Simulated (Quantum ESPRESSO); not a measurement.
# SrO: electronic free energy of the static lattice less the lowest against volume, fitted and tested on a withheld row

The database entry behind the starting cell differs from later determinations by our own check (about 0.5 % short), so it need not match the best structure at ambient conditions.

System: SrO, 1 Sr and 1 O in the cell, space group Fm-3m. From the study “SrO (Fm-3m): from strain to phonon shift”.

Method: DFT PBE, scalar-relativistic, plane waves, GBRV ultrasoft pseudopotentials (Quantum ESPRESSO 7.5). Settings shared by all rows: cutoff 55 Ry, 8×8×8 k-mesh, fixed occupations, SCF threshold 1.00e-12 Ry.

Each row is one run; the cell is scaled evenly and the fractional positions agree within 0.0002.

The table, with one value held back (times on 4 MPI ranks of Arm Neoverse V1, shared host):

| volume (Å³/atom) | electronic free energy of the static lattice less the lowest (meV/atom) | time |
| --- | --- | --- |
| 16.484 | 18.78 | 8.9 s |
| 17.01 | 4.47 | 9.6 s |
| 17.536 | 0.00 | 7.9 s |
| 18.062 | ? | 9.5 s |
| 18.588 | 14.90 | 8.6 s |

**Question.** What electronic free energy of the static lattice less the lowest should the row at volume = 18.062 Å³/atom hold? Fit a suitable law to the other rows.

**Law.** Energy against volume follows the Birch–Murnaghan form, which is a polynomial in the Eulerian strain: second order (which fixes B′ at 4), a parabola in t = (V/17.536)^(−2/3) − 1. In symbols, E = c0 + c1 t + c2 t², with electronic free energy of the static lattice less the lowest in meV/atom.

**Fit.** Least squares on 4 rows gives c0 = -0.02437, c1 = 6.2697 and c2 = 10451.3.

| volume (Å³/atom) | t | computed | fit | computed − fit |
| --- | --- | --- | --- | --- |
| 16.484 | 0.042106 | 18.78 | 18.769 | 0.011 |
| 17.01 | 0.020511 | 4.47 | 4.501 | -0.031 |
| 17.536 | 0 | 0.00 | -0.024 | 0.024 |
| 18.588 | -0.038096 | 14.90 | 14.904 | -0.004 |

The slope vanishes at t = -3.00e-4, so the minimum lies at V = 17.536 × (1 + t)^(−3/2) = 17.54 Å³/atom. There B = V d²E/dV² = (4/9)(1 + t)² (d²E/dt²) / V = 84.8 GPa.

**Prediction.** At volume = 18.062 Å³/atom, t = -0.01951, so the law predicts 3.832 meV/atom. The computed value is 3.91 meV/atom, 0.078 above the prediction. The row lies between fitted rows, so this is an interpolation.

[Hosts, paths, dates, database ids (printed as entryN), source tags and the programs' standing remarks are cut or masked in the printed files.]
